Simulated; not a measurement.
# Si_i (8-fold void) (+3) in a 72-atom cell of SiO2 (P3_221), part 2 of 3

Wanted: the geometry of Si_i (8-fold void) at charge +3 in SiO2 (P3_221), and the states that it brings. We take a cell of 72 host atoms with 1 Si put in.

Plane-wave PAW DFT, PBEsol, HSE06 and PBE0; relaxation and single points of a defect supercell at fixed charge in a uniform background.

So far: The structure; Relaxation, PBEsol.

**2. Relaxation, PBEsol (continued)**

Level of this step: plane-wave PAW DFT, PBEsol; relaxation of all atoms of a supercell at fixed charge in a uniform background; PAW set soft_1.

Relaxation path:

```
step  energy less that of the first step (eV)  largest force component (eV/Å)
   1                                   0.0000                          5.9626
   2                                  -2.1104                          3.8236
   3                                  -4.2831                          2.1140
   4                                  -5.1703                          0.5373
   5                                  -5.2701                          0.4027
   6                                  -5.5179                          0.5020
   7                                  -5.5725                          0.2720
   8                                  -5.6258                          0.3908
   9                                  -5.6787                          0.1446
  10                                  -5.6895                          0.1575
  11                                  -5.6923                          0.1146
  12                                  -5.6938                          0.1486
  13                                  -5.6982                          0.1256
  14                                  -5.6994                          0.1220
  15                                  -5.3198                          1.9385
  16                                  -5.7027                          0.0673
  17                                  -5.7032                          0.0173
  18                                  -5.7032                          0.0172
```

Relaxation step 15 was tried and not accepted.

The atoms that moved most (Å, from the sites as typed, ahead of the random displacement, the mean shift of all atoms taken out):

```
atom      dx      dy      dz  length
Si73   0.266  -0.439   0.210   0.555
 O15  -0.185  -0.166  -0.294   0.385
 O53   0.017  -0.303  -0.160   0.343
 O59   0.244   0.165  -0.073   0.303
 O13   0.047   0.177  -0.230   0.294
 O58   0.129  -0.221   0.050   0.260
  O7  -0.189  -0.127   0.076   0.240
 O69  -0.016   0.224  -0.045   0.229
```

The largest force component ends at 0.0172 eV/Å, within the tolerance of 0.02 eV/Å. The energy fell by 5.70 eV, counted from the randomly displaced start.

Neighbours of Si73 at the end:

```
atom  distance (Å)
 O59         1.728
 O15         1.810
  O7         1.828
 O53         2.279
Si11         2.517
 O45         2.617
  O4         2.654
Si39         2.707
```

Among the atoms that came to bonding distance: O15–Si73 1.81 Å (from 2.39); O59–Si73 1.73 Å (from 2.28).

**3. Geometry, HSE06**

A change of functional changes the forces, most of all where a carrier localises, so the structure is relaxed again under HSE06.

The sampling is now the zone centre alone.

qp3_M1.hrelax/input.yaml

```yaml
crystal:
  checkpoint: "../qp3_M1.relax.run"
  host: checkpoint
total_charge: 3
basis:
  ecutwfc: 420
  xc_grid: 2
hamiltonian:
  xc: hse06
  pseudopotentials: { kind: paw, paw: { folder: soft_1 } }
kpoints:
  mp_grid: { grid: [1, 1, 1] }
magnetization:
  spin_polarized: true
  initial_magnetization: 1
  spin_locking: { lock_magnetization: hard }
scf:
  occupations: { method: fixed }
  max_iter: 100
output:
  forces: true
  charged_corrections:
    epsilon: [2.49, 2.49, 2.52]
    static_epsilon: [4.63, 4.63, 4.85]
    defect_position: [1.0, 0.17373, 0.416667]
relax:
  f_tol: 0.03
  max_steps: 40
  escape_saddle: false
checkpoint:
  read: "../qp3_M1.relax.run"
  write: "../qp3_M1.hrelax.run"
  compress: false
  write_wavefunctions: true
  write_every: 100000
```

On the command line:

```bash
$ dft run input.yaml --threads 8 --pin off --max-ram 18841MiB --backend cpu --events-out ev --progress --plain --runs-dir out
```

Numbers of over 12 decimals in the logs are rounded to 6 here.

Log:

```text
[...]
Warning: checkpoint.read: hamiltonian.xc differs: saved pbesol, current hse06; the SCF iterates under this deck's functional from the saved state
crystal.checkpoint: the structure is that of <dir>, a `relax` run, at its step 18: its result, under pbesol at a charge of 3 e; 73 atoms read, 0 with a starting moment; this deck's functional is hse06; crystal.structure_sha256 for this input is
exact exchange: scf.exx.singularity resolves to wigner_seitz, which cuts the screened interaction at the faces of the exchange supercell's Wigner-Seitz cell, so that each pair interacts once, at the shortest of its separations (the periodic images that this [...]
[...]
davidson cushion auto → on  (no smearing: the cushion is to keep the highest requested band from converging to the state above it; pin scf.eigensolver.cushion to override)
Crystal: 73 atoms, lattice volume = 923.038 Å³
Basis set: ecut = 420 eV, 18049 PW (Γ), exchange–correlation on 144×144×150 points (8 copies of the dense FFT grid, shifted against one another)
Bands: 266, of which v1, the nominal top of the filled ones, is band 193 counted from 1 (192 counted from 0)
Symmetry: 1 space group operations
[...]
k-points: 1
[...]
Starting moments: Σ|m| = 1 μB on 73 of 73 sites; this step starts from the density that it was given
[...]
SCF iter   2: F=—  HF=-43224.718221 eV  |F-HF|=—  |Δ(HF+E_count)|=   2.77e-1  Δρ=9.99e-4 (↑9.98e-4 ↓9.99e-4)  dr2=3.29e-2  dr2_m=3.47e-5  M=1.000 μB ∫|m|=1.051 μB  β_m=0.33  ethr=1.34e-5  ⟨swp⟩=5.0  Hψ=2844  notcnv=0
eigensolver tolerance schedule: the retry pair's looser diagonalisation over-reported the residual by 0.56 of it (diagonalisation noise at 0.61 of the residual, at the tolerance the schedule requests for it); [...]
SCF iter   3: F=—  HF=-43224.709709 eV  |F-HF|=—  |Δ(HF+E_count)|=   8.51e-3  Δρ=3.00e-4 (↑3.00e-4 ↓2.98e-4)  dr2=1.74e-3  dr2_m=1.55e-5  M=1.000 μB ∫|m|=1.051 μB  β_m=0.54  ethr=8.56e-6  ⟨swp⟩=2.5  Hψ=1173  notcnv=0
[...]
SCF iter   8: F=-43224.709666 eV  HF=-43224.709666 eV  |F-HF|=2.18e-10  |Δ(HF+E_count)|=   4.81e-8  Δρ=2.37e-6 (↑2.37e-6 ↓2.25e-6)  dr2=9.03e-8  dr2_m=8.47e-9  M=1.000 μB ∫|m|=1.052 μB  ethr=2.60e-10  ⟨swp⟩=4.0  Hψ=1463  notcnv=0
SCF 1 converged in 8 iterations: F = -43224.709666 eV  dr2 = 9.03e-8
[...]
Exchange kernel: α = 0.2500, screened, ω = 0.2079 Å⁻¹, Wigner–Seitz truncation, v(0) = 894.8054 eV·Å³, q-mesh 1×1×1, nearest image of the exchange supercell L = 9.90 Å, pair-density grid 45×45×54, without the augmentation charges, whose exchange is taken in [...]
Frozen-core exchange: fock
[...]
SCF iter   6: F=-43232.714550 eV  HF=-43232.714560 eV  |F-HF|=1.03e-5  |Δ(HF+E_count)|=   2.93e-4  Δρ=3.18e-5 (↑3.18e-5 ↓3.15e-5)  dr2=1.82e-5  dr2_m=4.99e-7  M=1.000 μB ∫|m|=1.077 μB  ethr=2.27e-7  ⟨swp⟩=4.0  Hψ=1503  notcnv=0
SCF 2 stopped early in 6 iterations: F = -43232.714550 eV  dr2 = 1.82e-5
  Residual-converged pass: ⟨swp⟩=4.0  Hψ=1693  notcnv=0  max |occ|·‖R‖ = 5.0e-6 eV (tolerance 6.7e-6 eV)  dr2=1.80e-5  dr2_m=4.98e-7  dr2_onsite=1.52e-6  max |Δocc| = 0.0e0
hybrid outer 1: dexx = +1.446e-1 eV, tail = 1.79e-4 eV
SCF iter   1: F=—  HF=-43232.713420 eV  |F-HF|=—  |Δ(HF+E_count)|=         —  Δρ=1.38e-5 (↑1.38e-5 ↓1.36e-5)  dr2=1.54e-6  dr2_m=1.01e-7  M=1.000 μB ∫|m|=1.077 μB  β_m=0.30  ethr=2.33e-7  ⟨swp⟩=5.0  Hψ=1340  notcnv=0
[...]
SCF iter   4: F=-43232.713425 eV  HF=-43232.713425 eV  |F-HF|=1.83e-8  |Δ(HF+E_count)|=   1.84e-7  Δρ=1.71e-6 (↑1.66e-6 ↓1.71e-6)  dr2=4.28e-8  dr2_m=3.53e-9  M=1.000 μB ∫|m|=1.078 μB  ethr=4.18e-11  ⟨swp⟩=8.0  Hψ=1764  notcnv=0  defer=16
SCF 3 converged in 4 iterations: F = -43232.713425 eV  dr2 = 4.28e-8
[...]
hybrid outer 2: dexx = +2.230e-6 eV, tail = 1.28e-7 eV, Δε = 1.42e-3 eV (about 4.19e-5 eV left of the loop's levels), ΔF = 4.12e-3 eV/Å (tail 4.67e-4)
this state was not tested for a lower state beside it, because the functional holds exact exchange (a hybrid, or Hartree-Fock), whose exchange loop this test does not read (fock_operator); [...]
relax step   1: F+E_penalty+E_count = -43232.71342514 eV  Δ(F+E_penalty+E_count) = +0.000e0 eV  max|allowed force component| = 4.107e-1 eV/Å  Δτ_max = 0.0000 Å  (18 SCF iters, accepted)
[...]
relax step   2: F+E_penalty+E_count = -43232.79224764 eV  Δ(F+E_penalty+E_count) = -7.882e-2 eV  max|allowed force component| = 3.190e-1 eV/Å  Δτ_max = 0.0191 Å  (7 SCF iters, dr2 threshold 1.05e-5 eV, accepted)
relax step   3: F+E_penalty+E_count = -43232.87367683 eV  Δ(F+E_penalty+E_count) = -8.143e-2 eV  max|allowed force component| = 8.389e-1 eV/Å  Δτ_max = 0.0758 Å  (10 SCF iters, dr2 threshold 6.36e-6 eV, accepted)
relax step   4: F+E_penalty+E_count = -43232.90765858 eV  Δ(F+E_penalty+E_count) = -3.398e-2 eV  max|allowed force component| = 9.539e-1 eV/Å  Δτ_max = 0.2000 Å  (10 SCF iters, dr2 threshold 1.00e-4 eV, accepted)
relax step   5: F+E_penalty+E_count = -43232.94365797 eV  Δ(F+E_penalty+E_count) = -3.600e-2 eV  max|allowed force component| = 5.545e-1 eV/Å  Δτ_max = 0.1542 Å  (11 SCF iters, dr2 threshold 1.00e-4 eV, accepted)
relax step   6: F+E_penalty+E_count = -43232.95518570 eV  Δ(F+E_penalty+E_count) = -1.153e-2 eV  max|allowed force component| = 3.097e-1 eV/Å  Δτ_max = 0.1441 Å  (11 SCF iters, dr2 threshold 1.00e-4 eV, accepted)
relax step   7: F+E_penalty+E_count = -43232.98838180 eV  Δ(F+E_penalty+E_count) = -3.320e-2 eV  max|allowed force component| = 2.279e-1 eV/Å  Δτ_max = 0.1089 Å  (10 SCF iters, dr2 threshold 2.99e-5 eV, accepted)
relax step   8: F+E_penalty+E_count = -43232.99504690 eV  Δ(F+E_penalty+E_count) = -6.665e-3 eV  max|allowed force component| = 6.063e-2 eV/Å  Δτ_max = 0.0280 Å  (9 SCF iters, dr2 threshold 1.62e-5 eV, accepted)
[...]
relax step   9: F+E_penalty+E_count = -43232.99578362 eV  Δ(F+E_penalty+E_count) = -7.367e-4 eV  max|allowed force component| = 1.559e-2 eV/Å  Δτ_max = 0.0161 Å  (10 SCF iters, accepted)
hybrid SCF converged: 2 outer / 10 inner (+0 warm-up), last move |dexx| = 4.00e-6 eV, tail = 5.24e-8 eV
Magnetization: 1.0000 μB (193.0000 up, 192.0000 down)
Absolute magnetization: 1.0721 μB (∫|ρ↑−ρ↓|, with the PAW one-centre terms)
[...]
Per-site moments (μB) at R_I (Å): [(-0.000115378, 0.655023), (-6.00176900280127e-6, 0.662852), (0.000501652, 0.649120), [... 70 left out ...]
Free energy (F): -43232.995784 eV
[...]
Internal energy: -43232.995784 eV  (E = F + TS)
E sigma→0 (E₀):  -43232.995784 eV
Fermi energy:    2.865370 (↑ 2.865370, ↓ 1.462839) eV
[...]
--- Forces (eV/Å), atoms counted from 1 ---
  atom   1  Si     0.00499660     0.00602225    -0.01131452
  atom   2  Si    -0.00060118    -0.00153516     0.00279182
  [... 1 atom left out ...]
  atom   4  O     -0.00566466     0.00028839    -0.00086177
  atom   5  O     -0.00345626     0.00152419     0.00495499
  [... 1 atom left out ...]
  atom   7  O     -0.01555654    -0.00016892     0.00275117
  [... 3 atoms left out ...]
  atom  11  Si     0.01042104    -0.00455217    -0.01517152
  [... 3 atoms left out ...]
  atom  15  O     -0.00504623    -0.00529506     0.00817892
  [... 23 atoms left out ...]
  atom  39  Si    -0.00709270    -0.00592336    -0.00481396
  [... 5 atoms left out ...]
  atom  45  O      0.00463592     0.00256024     0.00722914
  [... 7 atoms left out ...]
  atom  53  O      0.00131680    -0.00348339    -0.00565841
  [... 5 atoms left out ...]
  atom  59  O     -0.00730336     0.01558885    -0.00515158
  [... 13 atoms left out ...]
  atom  73  Si     0.01115584    -0.00730106     0.00222796
  max |Σ_I F_I| component: 3.45e-4 eV/Å
[...]
--- Band table (eV) ---
[...]
guard bands above this table: 25 of the run's 266 bands. The solve was not asked for them (output.publish_guard_bands: true or output.eigenvalues: true publishes all)
--- Relaxed structure (9 steps of the walk, 9 accepted, 0 SCFs on fresh bases) ---
  F+E_penalty+E_count = -43232.99578362 eV   max|allowed force component| = 1.559e-2 eV/Å
  atoms:
    - { symbol: Si, position: [0.003565, 0.246278, 0.160246] }
    - { symbol: Si, position: [0.261954, 0.263776, -0.004938] }
    [... 1 atom left out ...]
    - { symbol: O, position: [0.078191, 0.364583, 0.276178] }
    - { symbol: O, position: [0.301428, 0.424788, 0.435014] }
    [... 1 atom left out ...]
    - { symbol: O, position: [0.181584, 0.115423, 0.401585] }
    [... 3 atoms left out ...]
    - { symbol: Si, position: [0.278742, 0.275077, 0.502247] }
    [... 3 atoms left out ...]
    - { symbol: O, position: [0.097054, 0.187647, 0.573166] }
    [... 23 atoms left out ...]
    - { symbol: Si, position: [0.727098, 0.003271, 0.320294] }
    [... 5 atoms left out ...]
    - { symbol: O, position: [0.869350, 0.081859, 0.224915] }
    [... 7 atoms left out ...]
    - { symbol: O, position: [0.914078, 0.289356, 0.557163] }
    [... 5 atoms left out ...]
    - { symbol: O, position: [0.829967, 0.942628, 0.430933] }
    [... 13 atoms left out ...]
    - { symbol: Si, position: [0.005273, 0.106057, 0.431809] }
```

Elapsed: 9.7 min, on 8 threads of Arm Neoverse V2, shared host; peak memory 2.7 GiB; 74 min of CPU time.

Relaxation path:

```
step  energy less that of the first step (eV)  largest force component (eV/Å)
   1                                   0.0000                          0.4107
   2                                  -0.0788                          0.3190
   3                                  -0.1603                          0.8389
   4                                  -0.1942                          0.9539
   5                                  -0.2302                          0.5545
   6                                  -0.2418                          0.3097
   7                                  -0.2750                          0.2279
   8                                  -0.2816                          0.0606
   9                                  -0.2824                          0.0156
```

The atoms that moved most (Å):

```
atom      dx      dy      dz  length
 O53  -0.124   0.259   0.142   0.320
Si73   0.124  -0.147  -0.040   0.196
 O13   0.124  -0.052   0.039   0.140
 O43   0.106   0.055   0.066   0.137
 O17  -0.101   0.011   0.078   0.128
 O51  -0.101  -0.005  -0.064   0.120
 O15  -0.081   0.000  -0.073   0.109
  O8   0.022  -0.099  -0.010   0.102
```

The largest force component ends at 0.0156 eV/Å, within the tolerance of 0.03 eV/Å. The energy fell by 0.28 eV.

Neighbours of Si73 at the end:

```
atom  distance (Å)
 O59         1.679
  O7         1.732
 O15         1.764
Si11         2.487
 O45         2.572
Si39         2.699
 O53         2.757
  O4         2.844
```

[end of part 2 of 3]

[Logs are printed without paths, hosts, clocks, repeated set-up lines and the standing remarks that a program may print on its own settings, such as how far it seeks lower states.]

[Hosts, paths, dates, database ids (printed as entryN), source tags and the programs' standing remarks are cut or masked in the printed files.]

[A defect's name tells the site on which it was built; relaxed atoms can leave that site.]

[For some hosts the program warned that the k-mesh of the response run may be too coarse for force constants and the static dielectric constant; such warnings are not shown here.]
